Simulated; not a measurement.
# Charge state −1 of H_i (bond centre, by Cl) in AgCl (Fm-3m), part 2 of 2

How does the lattice of AgCl (Fm-3m) respond to H_i (bond centre, by Cl) at charge −1, and which states lie at the filling edge? The model is a cell of 54 host atoms with 1 H put in.

Plane-wave PAW DFT, r2SCAN; relaxation and single points of a defect supercell at fixed charge in a uniform background.

So far: The starting structure; Relaxing the atoms, r2SCAN.

## 2. Relaxing the atoms, r2SCAN (continued)

Level of this step: plane-wave PAW DFT, r2SCAN; relaxation of all atoms of a defect supercell at fixed charge in a uniform background; PAW set soft_1.

Relaxation path (22 of 26):

```
step  energy less that of the first step (eV)  largest force component (eV/Å)
   1                                   0.0000                          7.1585
   2                                  -1.1383                          2.7448
   3                                  -1.5376                          0.7538
   5                                  -2.0220                          1.1598
   6                                  -2.2022                          0.1638
   7                                  -2.2588                          0.3212
   8                                  -2.3052                          0.1136
   9                                  -2.3916                          0.1683
  11                                  -2.6265                          0.1693
  12                                  -2.7051                          0.2198
  13                                  -2.7670                          0.1407
  14                                  -2.7997                          0.1543
  15                                  -2.8142                          0.1275
  16                                  -2.8703                          0.0350
  18                                  -2.9039                          0.0637
  19                                  -2.9184                          0.1442
  20                                  -2.9308                          0.1560
  21                                  -2.9430                          0.0442
  22                                  -2.9497                          0.0593
  24                                  -2.9637                          0.0528
  25                                  -2.9663                          0.0188
  26                                  -2.9663                          0.0188
```

The atoms that moved most (Å, from the sites as typed, ahead of the random displacement, the mean shift of all atoms taken out):

```
atom      dx      dy      dz  length
 H55  -0.474  -1.058  -0.832   1.426
Cl28  -1.217   0.139   0.560   1.347
Ag45  -0.853   0.713   0.717   1.323
Ag35  -0.848   0.007   0.183   0.868
Ag29   0.007  -0.003   0.707   0.707
Cl44  -0.109   0.051   0.572   0.585
Cl16   0.397   0.020  -0.096   0.409
Ag13  -0.130  -0.095   0.373   0.406
```

The largest force component ends at 0.0188 eV/Å, within the tolerance of 0.02 eV/Å. The energy fell by 2.97 eV, counted from the randomly displaced start.

Neighbours of H55 at the end:

```
atom  distance (Å)
Ag35         1.786
Ag33         1.820
Ag29         1.859
Cl28         2.812
Cl16         2.917
Cl12         2.954
Cl10         3.020
Ag17         3.210
```

## 3. Single point

The relaxed structure is kept and the sampling changed to a 2×2×2 shifted mesh. This run also reports how far each state near the gap is spread.

The sampling is now a 2×2×2 shifted mesh.

Input file qm1.point/input.yaml:

```yaml
crystal:
  checkpoint: "../qm1.relax.run"
  host: checkpoint
total_charge: -1
basis:
  ecutwfc: 500
  xc_grid: 2
hamiltonian:
  xc: r2scan
  pseudopotentials: { kind: paw, paw: { folder: soft_1 } }
kpoints:
  mp_grid: { grid: [2, 2, 2], shift: [0.5, 0.5, 0.5] }
scf:
  occupations: { method: fermi_dirac, width: 0.01 }
  max_iter: 60
output:
  forces: true
  eigenvalues: true
  charged_corrections:
    epsilon: 5.33
    static_epsilon: 16.41
    defect_position: [0.416667, 0.583333, 0.583333]
  eigenstates: { localisation: true }
  populations: true
  band_densities: [{ bands: [v1, v1] }, { bands: [c1, c1] }]
  write_density: true
  write_potential: true
  volumetric_format: npy
  elf: true
checkpoint:
  read: "../qm1.relax.run"
  write: "../qm1.point.run"
  compress: false
  write_wavefunctions: false
  write_every: 100000
```

On the command line:

```console
dft run input.yaml --threads 4 --pin off --max-ram 15073MiB --backend cpu --events-out ev --progress --plain --runs-dir out
```

Numbers of over 12 decimals in the logs are rounded to 6 here.

Log:

```text
[...]
crystal.checkpoint: the structure is that of <dir>, a `relax` run, at its step 26: its result, under r2scan at a charge of -1 e; 55 atoms read, 0 with a starting moment; crystal.structure_sha256 for this input is
[...]
Crystal: 55 atoms, lattice volume = 1151.026 Å³
Basis set: ecut = 500 eV, 29123 PW (Γ), exchange–correlation on 180×180×180 points (8 copies of the dense FFT grid, shifted against one another)
Bands: 423, of which v1, the nominal top of the filled ones, is band 352 counted from 1 (351 counted from 0)
Symmetry: 1 space group operations
[...]
k-points: 4 of 8 (time reversal used)
[...]
SCF iter   7: F=-234603.417770 eV  HF=-234603.417770 eV  |F-HF|=3.59e-8  |Δ(HF+E_count)|=   3.15e-8  Δρ=2.24e-6  dr2=5.16e-8  dr2_τ=3.76e-9  ethr=1.42e-11  ⟨swp⟩=12.8  Hψ=12101  notcnv=0
SCF 1 converged in 7 iterations: F = -234603.417770 eV  dr2 = 5.16e-8
[...]
SCF converged after 7 iterations
Free energy (F): -234603.417770 eV
[...]
Internal energy: -234603.417770 eV  (E = F + TS)
E sigma→0 (E₀):  -234603.417770 eV
Fermi energy:    9.018520 eV
[...]
--- Forces (eV/Å), atoms counted from 1 ---
  atom   1  Ag    -0.00436784    -0.00130083    -0.01042305
  atom   2  Cl    -0.00556109     0.00987091     0.02523533
  [... 9 atoms left out ...]
  atom  12  Cl     0.03378240     0.01572237    -0.01920566
  [... 15 atoms left out ...]
  atom  28  Cl    -0.01500119     0.04402703     0.04048547
  atom  29  Ag    -0.00662066    -0.01009613    -0.01440157
  atom  30  Cl     0.01533531     0.01963334    -0.00673439
  [... 2 atoms left out ...]
  atom  33  Ag    -0.01365414     0.00750577     0.00164672
  atom  34  Cl     0.00489628     0.00974729     0.00381663
  atom  35  Ag     0.00309627     0.00362762     0.01808260
  [... 11 atoms left out ...]
  atom  47  Ag    -0.00243187    -0.03053184     0.00252946
  [... 3 atoms left out ...]
  atom  51  Ag     0.00576815    -0.00415796    -0.02441292
  [... 3 atoms left out ...]
  atom  55  H      0.00940444    -0.00595142    -0.01198640
  max |Σ_I F_I| component: 3.28e-3 eV/Å
--- Charged-cell corrections in eV (Makov–Payne, q = -1.000 e, ε = 5.330 of the electrons, 16.410 with the ions) ---
[...]
E_corr1          = +0.372282  (monopole, q²α_M/2εL)
  F Makov-Payne    = n/a  (the rows are of the electrons' constant alone; dft place-levels tells what screens the charge)
[...]
--- Band table (eV) ---
[...]
[... further k-points left out ...]
--- Löwdin populations: 55 sites ---
  site symbol       q [e]
     0     Ag     18.4068
     1     Cl      7.5341
  [... 9 atoms left out ...]
    11     Cl      7.5578
  [... 15 atoms left out ...]
    27     Cl      7.5296
    28     Ag     18.4116
    29     Cl      7.5349
  [... 2 atoms left out ...]
    32     Ag     18.4209
    33     Cl      7.5321
    34     Ag     18.4540
  [... 11 atoms left out ...]
    46     Ag     18.4138
  [... 3 atoms left out ...]
    50     Ag     18.4097
  [... 3 atoms left out ...]
    54      H      1.3517
  spilling = 0.003047 (of n_electrons = 704.000000)
--- Band densities, each state counted as filled ---
  window                                       electrons  max residual (eV)  cut levels
  bands: [v1, v1]                               2.000000             1.5e-9           0
  bands: [c1, c1]                               2.000000             1.3e-4           0
```

The job ended after 5.1 min (4 threads of Arm Neoverse V1, shared host; peak memory 9.8 GiB; 20 min of CPU time).

Under r2SCAN at a 2×2×2 shifted mesh the largest force component on this structure is 0.05 eV/Å.

From eigenstates.tsv, first k-point; energies on the run's zero. The participation number counts the atoms that a state is spread over, of 55; bands count from 0.

```
spin  band  energy (eV)  occupation  participation  largest share on  share
both   346        7.547        2.00           37.2              Ag15   0.07
both   347        7.571        2.00           32.6               Ag5   0.08
both   348        7.602        2.00           35.3              Ag25   0.05
both   349        7.648        2.00           31.0              Ag11   0.08
both   350        7.677        2.00           26.8              Ag41   0.07
both   351        8.033        2.00           12.2              Ag33   0.14
both   352        9.788        0.00           51.3              Ag45   0.03
both   353       11.003        0.00           34.9              Ag35   0.08
both   354       11.350        0.00           34.6              Ag45   0.08
both   355       11.410        0.00           26.6              Ag29   0.13
both   356       11.531        0.00           39.9              Ag21   0.05
```

Under r2SCAN at the first k-point of a 2×2×2 shifted mesh, the highest filled state is spread over 12 of 55 atoms, and the lowest empty one, 1.75 eV above it, is spread over 51 of 55 atoms.

Valence electrons by atom (Löwdin), nearest atoms first, with the excess over far atoms of the same element, which can also hold differences between inequivalent host sites (the log counts sites from 0):

```
atom  distance from the centre (Å)  electrons  excess
Ag35                          0.56     18.454   0.049
 H55                          1.43      1.352       -
Ag29                          2.49     18.412   0.007
Cl28                          2.67      7.530  -0.007
Ag47                          2.77     18.414   0.009
Ag33                          2.83     18.421   0.016
Cl30                          2.92      7.535  -0.001
Cl34                          3.05      7.532  -0.004
```

Smooth density of the highest filled band in the ab plane at fractional z = 0.583, through the centre, with atoms of Ag and H within 0.45 Å of it.

Values in Å⁻³, 13 rows by 16 columns, each cell a mean:
```
0.01 0.01 0.00 0.00 0.00 0.00 0.00 0.00 0.00 0.00 0.00 0.00 0.00 0.00 0.00 0.00
0.01 0.02 0.00 0.00 0.00 0.00 0.00 0.00 0.00 0.00 0.00 0.00 0.00 0.00 0.00 0.00
0.00 0.00 0.02 0.01 0.00 0.00 0.00 0.00 0.00 0.00 0.00 0.00 0.00 0.00 0.00 0.00
0.00 0.00 0.00 0.00 0.01 0.02 0.00 0.00 0.00 0.00 0.00 0.00 0.00 0.00 0.00 0.00
0.00 0.00 0.00 0.01 0.02 0.03 0.10 0.01 0.00 0.00 0.00 0.00 0.00 0.00 0.00 0.00
0.00 0.00 0.00 0.01 0.06 0.08 0.05 0.03 0.01 0.00 0.00 0.00 0.00 0.00 0.00 0.00
0.01 0.01 0.01 0.00 0.01 0.03 0.02 0.01 0.01 0.00 0.00 0.00 0.00 0.00 0.00 0.00
0.00 0.01 0.00 0.00 0.00 0.04 0.08 0.02 0.00 0.00 0.00 0.00 0.00 0.00 0.00 0.00
0.00 0.00 0.00 0.00 0.00 0.00 0.04 0.04 0.01 0.00 0.01 0.00 0.00 0.00 0.00 0.00
0.00 0.00 0.00 0.00 0.00 0.00 0.00 0.00 0.00 0.00 0.00 0.00 0.00 0.00 0.00 0.00
0.00 0.00 0.00 0.00 0.00 0.00 0.00 0.00 0.00 0.00 0.00 0.00 0.00 0.00 0.00 0.00
0.00 0.00 0.00 0.00 0.00 0.00 0.00 0.00 0.00 0.00 0.00 0.00 0.00 0.01 0.01 0.00
0.00 0.00 0.00 0.00 0.00 0.00 0.00 0.00 0.00 0.00 0.00 0.00 0.00 0.00 0.00 0.00
```
Columns run along a (11.8 Å), rows up along b (11.8 Å). Atoms in or near the plane, at fractional coordinates: Ag at (0.38, 0.38), Ag at (0.40, 0.63), H at (0.33, 0.57).

Smooth density of the lowest empty band in the ab plane at fractional z = 0.583, through the centre, with atoms of Ag and H within 0.45 Å of it.

Ten steps, logarithmic in the rise over the least value, from '0' (0.01 × 1e-2 Å⁻³) to '9' (1.16 × 1e-2 Å⁻³), each cell a mean:
```
233444444555555555555555566554332
244323344444444455555443334555432
268863234433323234555431232245542
258875323333235542355542466424554
535775422333335664245654456533566
654444322334444454245666545533566
666542222345555432245666665444566
555543234435666654445666666554556
555543345646998665555566666554445
334443357887898645555455555554433
034432136899754544555432344343320
157652014678754344555431356422320
047874202345654444555542256641232
324675311237974555554555335542344
543233311235786555555565543332345
555432222233456655556676654434455
544443333334455665556666655545555
443333444333345555555555544455555
433332344432234444555543234444555
433564334543146654455543257654455
432566534555326875356664357875345
543245434555532565245666435775234
554321124555554200145666654343134
455443334555455543345665665432223
```
Columns run along a (11.8 Å), rows up along b (11.8 Å). Atoms in or near the plane, at fractional coordinates: Ag at (0.38, 0.38), Ag at (0.40, 0.63), H at (0.33, 0.57).

Valence density in the ab plane at fractional z = 0.583, through the centre, with atoms of Ag and H within 0.45 Å of it. It is the smooth field of the valence electrons, not physical close to the nuclei.

Ten steps, logarithmic in the rise over the least value, from '0' (0 e/Å³) to '9' (16 e/Å³), each cell a mean:
```
111100000002332100000122211000000
122211000000111100000001111000000
134442100000122210000001222100000
124554310000123332000001333310000
113454321000123443210111234321000
222233321011112333211222123321112
432111111124432222111343211111113
343210000136886311001234321000012
222210000136999631000112221000001
111110001223688741000001111000000
123221001233345531000001222100000
134442100122221111000001334321000
124444210134431100111111234432100
122343211147774210124432123332111
322222210136897411125664211221112
332110000013677521013565310000012
222100000001234310001233210000001
011110000000112110000011111000000
012221000000123221000001233210000
012333210000134432100001244432000
012344321111123443211111245543210
111233321233222333212222124444311
111111211235542111112344212233211
111100000124553100001244321111111
```
Columns run along a (11.8 Å), rows up along b (11.8 Å). Atoms in or near the plane, at fractional coordinates: Ag at (0.38, 0.38), Ag at (0.40, 0.63), H at (0.33, 0.57).

From the caveats of place-levels on the r2SCAN run of this state at a 2×2×2 shifted mesh, each cut to its opening words:

- charge −1: it parts from the run at its places by a charge that spreads by about 2.2 Å along one vector (1.7 Å or more is wide), by its potential at epsilon 5.33, taken [...]
- charge −1: its alignment with the host at atomic sites is doubtful: the cell is too small to show whether the defect's potential has decayed: take a larger one
- charge −1: the far atoms show a dipole or second moment of the defect's charge, for which the correction takes or leaves out 0.174 eV: further moments aren't read, and [...]

## 4. Summary of results

- charge: −1
- total moment: none, the run has no spin polarisation
- energy gained in the first finished relaxation of this state as set up: 2.97 eV, from the start as set up
- largest displacement from the places given at the start: 1.43 Å
- neighbours of H55: Ag 1.79, Ag 1.82, Ag 1.86, Cl 2.81, Cl 2.92, Cl 2.95 Å
- highest filled state at the first k-point: spread over 12 of 55 atoms
- lowest empty state at the first k-point: 1.75 eV above it, spread over 51 of 55 atoms

**Reading.** At charge −1 the cell relaxes by 2.97 eV from its start (a figure that depends in part on that start) in its first finished relaxation; after the last one (r2SCAN) atoms stand up to 1.43 Å from the places given at the start; at the first k-point the highest filled state is spread over 12 of 55 atoms and the lowest empty one lies 1.75 eV above it. place-levels (r2SCAN) holds charge −1 at 0 μB, and puts (0/−1) at 0.60 eV (no change of the lowest state) above the valence top, with a gap of 1.47 eV. The energy fell by 2.966 eV from the randomly displaced start; against the sites as typed, H55 ends farthest off, by 1.43 Å, once the mean shift is taken out. H55 ends 1.43 Å from where it was put, so the defect's name tells the start alone. Atoms in the farther half of the cell moved by 0.11 Å (median): the host may distort by itself, the coarse k-points may move its atoms, or the cell is too small for the defect's strain, so these moves and energies may not be those of an isolated defect. Against a neutral run at the same places, place-levels reads the difference in charge as wide (2.16 Å where it is widest against the cell, wide from 1.66 Å); the carrier so read can be that of either run. Keep in mind: r2SCAN makes the gap too small and tends to spread out bound carriers; spin–orbit coupling, which can matter with heavy atoms, is left out.

[Logs are printed without paths, hosts, clocks, repeated set-up lines and the standing remarks that a program may print on its own settings, such as how far it seeks lower states.]

[Hosts, paths, dates, database ids (printed as entryN), source tags and the programs' standing remarks are cut or masked in the printed files.]

[A defect's name tells the site on which it was built; relaxed atoms can leave that site.]

[For some hosts the program warned that the k-mesh of the response run may be too coarse for force constants and the static dielectric constant; such warnings are not shown here.]
